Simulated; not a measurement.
# AlN (P6_3mc): Cs_Al, q = +1, part 2 of 2

Aim: the structure, spin and electronic states of Cs_Al in AlN (P6_3mc) with charge +1. The model is a cell of 72 host atoms with 1 Al taken out and 1 Cs put in.

Plane-wave PAW DFT, r2SCAN; relaxation and single points of a defect supercell at fixed charge in a uniform background.

So far: The starting structure; Relaxation, r2SCAN.

**3. Levels and charges at this geometry**

Level of this step: plane-wave PAW DFT, r2SCAN; single point of a charged defect supercell on the structure relaxed with r2SCAN; PAW set soft_1.

The relaxed structure is kept and the sampling changed to a 2×2×2 shifted mesh. This run also reports how far each state near the gap is spread, and the spin density at the nuclei.

The sampling is now a 2×2×2 shifted mesh.

qp1_M1.point/input.yaml

```yaml
crystal:
  checkpoint: "../qp1_M1.relax.run"
  host: checkpoint
total_charge: 1
basis:
  ecutwfc: 500
  xc_grid: 2
hamiltonian:
  xc: r2scan
  pseudopotentials: { kind: paw, paw: { folder: soft_1 } }
kpoints:
  mp_grid: { grid: [2, 2, 2], shift: [0.5, 0.5, 0.5] }
magnetization:
  spin_polarized: true
  initial_magnetization: 1
  spin_locking: { lock_magnetization: hard }
scf:
  occupations: { method: fermi_dirac, width: 0.01 }
  max_iter: 80
output:
  forces: true
  eigenvalues: true
  charged_corrections:
    epsilon: [4.49, 4.49, 4.72]
    static_epsilon: [8.15, 8.15, 9.65]
    defect_position: [0.444444, 0.555556, 0.499602]
  eigenstates: { localisation: true }
  populations: true
  efg: {}
checkpoint:
  read: "../qp1_M1.relax.run"
  write: "../qp1_M1.point.run"
  compress: false
  write_wavefunctions: false
  write_every: 100000
```

Command:

```console
dft run input.yaml --threads 4 --pin off --max-ram 15073MiB --backend cpu --events-out ev --progress --plain --runs-dir out
```

Numbers of over 12 decimals in the logs are rounded to 6 here.

Log:

```text
[...]
crystal.checkpoint: the structure is that of <dir>, a `relax` run, at its step 9: its result, under r2scan at a charge of 1 e; 72 atoms read, 0 with a starting moment; crystal.structure_sha256 for this input is
Cs: output.efg is read without spin–orbit coupling, which moves field gradients at and beside such atoms by some per cent and up to a factor of two; PAW files take it under magnetization.noncollinear and magnetization.spin_orbit
[...]
Crystal: 72 atoms, lattice volume = 748.907 Å³
Basis set: ecut = 500 eV, 18913 PW (Γ), exchange–correlation on 144×144×150 points (8 copies of the dense FFT grid, shifted against one another)
Bands: 219, of which v1, the nominal top of the filled ones, is band 147 counted from 1 (146 counted from 0)
Symmetry: 1 space group operations
[...]
k-points: 4 of 8 (time reversal used)
[...]
Stability of the state it starts from, as read at its close in the collinear treatment: not read, because the mixer in use, unlike msr1, does not test its closes by its own steps (another_mixer); its run was given moments
Starting moments: Σ|m| = 1 μB on 72 of 72 sites; this step starts from the density that it was given
[...]
SCF iter   9: F=-38567.277362 eV  HF=-38567.277362 eV  |F-HF|=4.91e-9  |Δ(HF+E_count)|=   4.05e-8  Δρ=9.14e-7 (↑9.08e-7 ↓9.14e-7)  dr2=1.66e-8  dr2_τ=2.13e-10  dr2_m=5.59e-10  M=1.000 μB ∫|m|=2.947 μB  ethr=3.41e-11  ⟨swp⟩=7.9  Hψ=5999  notcnv=0
SCF 1 converged in 9 iterations: F = -38567.277362 eV  dr2 = 1.66e-8
[...]
this state was not tested for a lower state beside it, because the mixer in use, unlike msr1, does not test its closes by its own steps (another_mixer; see scf.mixing.algorithm and scf.lower_state_search)
SCF converged after 9 iterations
Magnetization: 1.0000 μB (147.0000 up, 146.0000 down)
Absolute magnetization: 2.9501 μB (∫|ρ↑−ρ↓|, with the PAW one-centre terms)
[...]
Per-site moments (μB) at R_I (Å): [(5.494370542231042e-6, 0.769909), (-0.00064776, 0.761464), (0.00136672, 0.773106), [... 69 left out ...]
Free energy (F): -38567.277362 eV
[...]
Internal energy: -38567.277362 eV  (E = F + TS)
E sigma→0 (E₀):  -38567.277362 eV
Fermi energy:    8.347591 (↑ 8.460243, ↓ 8.343919) eV
[...]
--- Forces (eV/Å), atoms counted from 1 ---
  atom   1  Al     0.01864260    -0.02528482    -0.01875784
  atom   2  Al    -0.07951983    -0.01337420    -0.04093101
  [... 7 atoms left out ...]
  atom  10  Al    -0.02020989     0.02247476    -0.02267218
  atom  11  N      0.02050324     0.03792300    -0.02683661
  [... 14 atoms left out ...]
  atom  26  Al    -0.03014244     0.00916100    -0.01895046
  [... 7 atoms left out ...]
  atom  34  Cs     0.02694639    -0.01803699     0.06431905
  atom  35  N      0.06201509    -0.03837237     0.00524922
  atom  36  N     -0.05269202     0.03095624     0.01270136
  [... 3 atoms left out ...]
  atom  40  N     -0.04689470     0.02676859     0.09335678
  [... 2 atoms left out ...]
  atom  43  N     -0.02687042    -0.02911232    -0.02251214
  [... 14 atoms left out ...]
  atom  58  Al    -0.01783051     0.01987146    -0.01766798
  [... 14 atoms left out ...]
  max |Σ_I F_I| component: 3.16e-2 eV/Å
--- PAW observables at the nuclei: V_zz in 10²¹ V/m², potentials from the cell's mean, atoms counted from 1 ---
  [... 2 lines on atoms farther from the defect left out ...]
  atom   2  Al V_zz =    -1.432070   η = 0.7736   by run symmetry: allowed
            electrostatic potential = -1231.377005 V   contact ρ = 10108.401137 e/Å³   contact ρ_s (e/Å³): all electrons -0.102000, valence -0.098218
  [... 14 lines on atoms farther from the defect left out ...]
  atom  10  Al V_zz =    -1.409486   η = 0.6987   by run symmetry: allowed
[...]
atom  11  N  V_zz =    +8.797020   η = 0.0257   by run symmetry: allowed
[...]
atom  26  Al V_zz =    -1.412609   η = 0.7229   by run symmetry: allowed
[...]
atom  34  Cs V_zz =   -27.277398   η = 0.0092   by run symmetry: allowed
[...]
atom  35  N  V_zz =    +9.009569   η = 0.0330   by run symmetry: allowed
[...]
atom  36  N  V_zz =    +0.123804   η = 0.1851   by run symmetry: allowed
[...]
atom  40  N  V_zz =    -2.383794   η = 0.0116   by run symmetry: allowed
[...]
atom  43  N  V_zz =    +8.795889   η = 0.0252   by run symmetry: allowed
[...]
atom  58  Al V_zz =    -1.409054   η = 0.7243   by run symmetry: allowed
[...]
F Makov-Payne    = n/a  (the rows are of the electrons' constant alone; dft place-levels tells what screens the charge)
[...]
--- Band table (eV; the first three rows and the last of 8) ---
[...]
[... further k-points left out ...]
--- Löwdin populations: 72 sites ---
  site symbol       q [e]    m [muB]
     0     Al      1.8457    -0.0000
     1     Al      1.8956    -0.0159
  [... 7 atoms left out ...]
     9     Al      1.8962    -0.0218
    10      N      5.8266     0.7984
  [... 14 atoms left out ...]
    25     Al      1.8944     0.0218
  [... 7 atoms left out ...]
    33     Cs      7.5621     0.0756
    34      N      5.8241    -0.7798
    35      N      6.0465     0.0035
  [... 3 atoms left out ...]
    39      N      6.1296     0.0192
  [... 2 atoms left out ...]
    42      N      5.8269     0.7981
  [... 14 atoms left out ...]
    57     Al      1.8944     0.0218
  [... 14 atoms left out ...]
  spilling = 0.008729 (of n_electrons = 293.000000)
```

Wall time 3.1 min (4 threads of Arm Neoverse V1, shared host); peak memory 4.6 GiB; 12 min of CPU time.

In the SCF lines HF is the Harris–Foulkes energy and dr2 the Hartree energy of the density residual, in eV; the loop may stop once dr2 is under the threshold and the program's other checks hold. Hψ counts applications of the Hamiltonian.

Under r2SCAN at a 2×2×2 shifted mesh the largest force component on this structure is 0.09 eV/Å.

From eigenstates.tsv, first k-point; energies on the run's zero. The participation number counts the atoms that a state is spread over, of 72; bands count from 0.

| spin | band | energy (eV) | occupation | participation | largest share on | share |
| --- | --- | --- | --- | --- | --- | --- |
| down | 140 | 6.843 | 1.00 | 40.7 | N35 | 0.05 |
| down | 141 | 6.889 | 1.00 | 38.9 | N63 | 0.06 |
| down | 142 | 6.979 | 1.00 | 37.2 | N15 | 0.06 |
| down | 143 | 7.030 | 1.00 | 24.2 | N40 | 0.10 |
| down | 144 | 7.054 | 1.00 | 26.6 | N36 | 0.12 |
| down | 145 | 7.992 | 1.00 | 4.4 | N40 | 0.45 |
| down | 146 | 8.927 | 0.00 | 4.7 | N43 | 0.31 |
| down | 147 | 9.170 | 0.00 | 4.9 | N11 | 0.31 |
| down | 148 | 13.082 | 0.00 | 45.8 | Cs34 | 0.07 |
| down | 149 | 13.216 | 0.00 | 44.5 | Cs34 | 0.06 |
| down | 150 | 13.287 | 0.00 | 51.3 | Cs34 | 0.05 |
| up | 141 | 6.848 | 1.00 | 29.7 | N43 | 0.11 |
| up | 142 | 6.894 | 1.00 | 35.7 | N43 | 0.08 |
| up | 143 | 6.962 | 1.00 | 27.9 | N47 | 0.10 |
| up | 144 | 7.039 | 1.00 | 26.7 | N40 | 0.10 |
| up | 145 | 7.064 | 1.00 | 22.4 | N36 | 0.12 |
| up | 146 | 7.993 | 1.00 | 4.4 | N40 | 0.45 |
| up | 147 | 8.964 | 0.00 | 2.6 | N35 | 0.60 |
| up | 148 | 13.066 | 0.00 | 43.9 | Cs34 | 0.07 |
| up | 149 | 13.195 | 0.00 | 47.7 | Cs34 | 0.05 |
| up | 150 | 13.244 | 0.00 | 45.9 | Cs34 | 0.07 |
| up | 151 | 13.359 | 0.00 | 53.0 | Cs34 | 0.05 |

Under r2SCAN at the first k-point of a 2×2×2 shifted mesh, the highest filled state is spin up, spread over 4 of 72 atoms, and the lowest empty one, 0.93 eV above it, is spin down, spread over 5 of 72 atoms.

Valence electrons by atom (Löwdin), nearest atoms first, with the excess over far atoms of the same element, which can also hold differences between inequivalent host sites (the log counts sites from 0):

| atom | distance from the centre (Å) | electrons | excess |
| --- | --- | --- | --- |
| Cs34 | 0.07 | 7.562 | - |
| N35 | 2.37 | 5.824 | -0.243 |
| N11 | 2.38 | 5.827 | -0.241 |
| N43 | 2.38 | 5.827 | -0.240 |
| N40 | 2.63 | 6.130 | 0.062 |
| N36 | 3.09 | 6.047 | -0.021 |
| Al26 | 3.18 | 1.894 | 0.045 |
| Al2 | 3.18 | 1.896 | 0.046 |

The largest moments in the atoms' spheres: N11 0.56, N43 0.56, N35 -0.54, N51 0.07, Cs34 0.07, N40 0.01 μB.

From the caveats of place-levels on the r2SCAN run of this state at a 2×2×2 shifted mesh, each cut to its opening words:

- charge +1 (1 μB): it parts from the run at its places by a charge that spreads by about 1.5 Å along one vector (1.4 Å or more is wide), by its potential at epsilon [4.49, 4.49, [...]
- charge +1 (1 μB): its alignment with the host at atomic sites is doubtful: the mean over the far sites moves by -0.0962 eV from their farther parts to their nearer, more than [...]
- charge +1 (1 μB): its displacements don't fall off away from the defect: farther atoms stand 0.038 Å off the host's places
- charge +1 (1 μB): flagged: stability check not made

**4. What came out**

```json
{
 "charge": "+1",
 "total moment": "1.00 μB, locked in the input",
 "energy gained in the first finished relaxation of this state as set up": "10.64 eV, from the randomly displaced start",
 "largest displacement from the ideal sites": "0.72 Å",
 "neighbours of Cs34": "N 2.40, N 2.40, N 2.41, N 2.56, N 3.16, Al 3.18, Al 3.18, Al 3.18, Al 3.18, Al 3.19, Al 3.19, Al 3.19, Al 3.20, Al 3.20 Å",
 "correction by place-levels, image charge and alignment (r2SCAN)": "0.60 eV",
 "move of Cs34 off its site": "0.07 Å",
 "highest filled state at the first k-point": "spin up, spread over 4 of 72 atoms",
 "lowest empty state at the first k-point": "0.93 eV above it, spin down, spread over 5 of 72 atoms",
 "largest moment in an atom's sphere": "0.56 μB on N11; 2 others come within a tenth of that"
}
```

What this shows: At charge +1 the cell relaxes by 10.64 eV from its start (a figure that depends in part on that start) in its first finished relaxation; after the last one (r2SCAN) atoms stand up to 0.72 Å from the ideal sites; at the first k-point the highest filled state is spread over 4 of 72 atoms and the lowest empty one lies 0.93 eV above it. place-levels (r2SCAN) holds charge +1 at 1 μB (lowest) and 3 μB (0.01 eV over the lowest), and puts (+1/0) at 1.03 eV above the valence top, with a gap of 4.88 eV. The energy fell by 10.635 eV from the randomly displaced start; against the sites as typed, N40 ends farthest off, by 0.72 Å, once the mean shift is taken out. Against a neutral run at the same places, place-levels reads the difference in charge as wide (1.45 Å where it is widest against the cell, wide from 1.40 Å); the carrier so read can be that of either run. What this leaves open: r2SCAN makes the gap too small and tends to spread out bound carriers; spin–orbit coupling, which can matter with heavy atoms, is left out.

[Logs are printed without paths, hosts, clocks, repeated set-up lines and the standing remarks that a program may print on its own settings, such as how far it seeks lower states.]

[Hosts, paths, dates, database ids (printed as entryN), source tags and the programs' standing remarks are cut or masked in the printed files.]

[A defect's name tells the site on which it was built; relaxed atoms can leave that site.]

[For some hosts the program warned that the k-mesh of the response run may be too coarse for force constants and the static dielectric constant; such warnings are not shown here.]
